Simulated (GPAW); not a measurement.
Bi2Te3 (Tellurobismuthite), treated twice.

Symmetry: R-3m, No. 166, trigonal system. Conventional cell: a = 4.386 Å, b = 4.386 Å, c = 30.497 Å, α = 90.00°, β = 90.00°, γ = 120.00°. Nearest to Bi lie 6 Te at 3.07 to 3.25 Å. Nearest to Te lie 6 Bi at 3.25 Å. Nearest to Te lie 3 Bi at 3.07 Å. Farther neighbours and most contacts between anions are not listed.

```xyz
5
Lattice="2.1930 1.2661 10.1657 -2.1930 1.2661 10.1657 0.0000 -2.5323 10.1657" Properties=species:S:1:pos:R:3 pbc="T T T"
Bi    0.0000    0.0000   12.1988
Bi    0.0000    0.0000   18.2982
Te    0.0000    0.0000    0.0000
Te    0.0000    0.0000    6.3891
Te    0.0000    0.0000   24.1079
```

The cell and positions come from the Crystallography Open Database and are kept as given unless a step says otherwise. Spin-orbit coupling is left out unless a run names it.

The first (GPAW, one-shot HSE06 on LDA, PAW, 4×4×4 mesh, static) moved the gap on the mesh from 0.18 eV to 0.55 eV.

What gap does the second give (GPAW, one-shot Hartree-Fock on LDA, PAW, 4×4×4 mesh, static)?

3.20 eV, that is +2.64 eV from the first. Without screening, exchange opens the gap far too much.

Wall times in the study that this comes from, which may hold more runs than are used here (GPAW, Bi2Te3, 5 atoms, cutoff 450 eV), all on 4 MPI ranks of Arm Neoverse V1, shared host:

| run | level | k-mesh | wall time |
| --- | --- | --- | --- |
| SCF | LDA | 6×6×6 | 1.8 min |
| hybrid levels | HSE06 on LDA | 4×4×4 | 12 s |
| hybrid levels | Hartree-Fock on LDA | 4×4×4 | 11 s |

Each time is that of one step. Some steps read the files of earlier runs, which need not all be listed here.

[Paths, hosts, dates, memory and timing lines, banners, echoed tables and standing remarks are left out of the program output.]

[Logs are printed without paths, hosts, clocks, repeated set-up lines and the standing remarks that a program may print on its own settings, such as how far it seeks lower states.]

[Runs of the session that timed out or met a known fault of the program may be left out.]

[Hosts, paths, dates, database ids (printed as entryN), source tags and the programs' standing remarks are cut or masked in the printed files.]
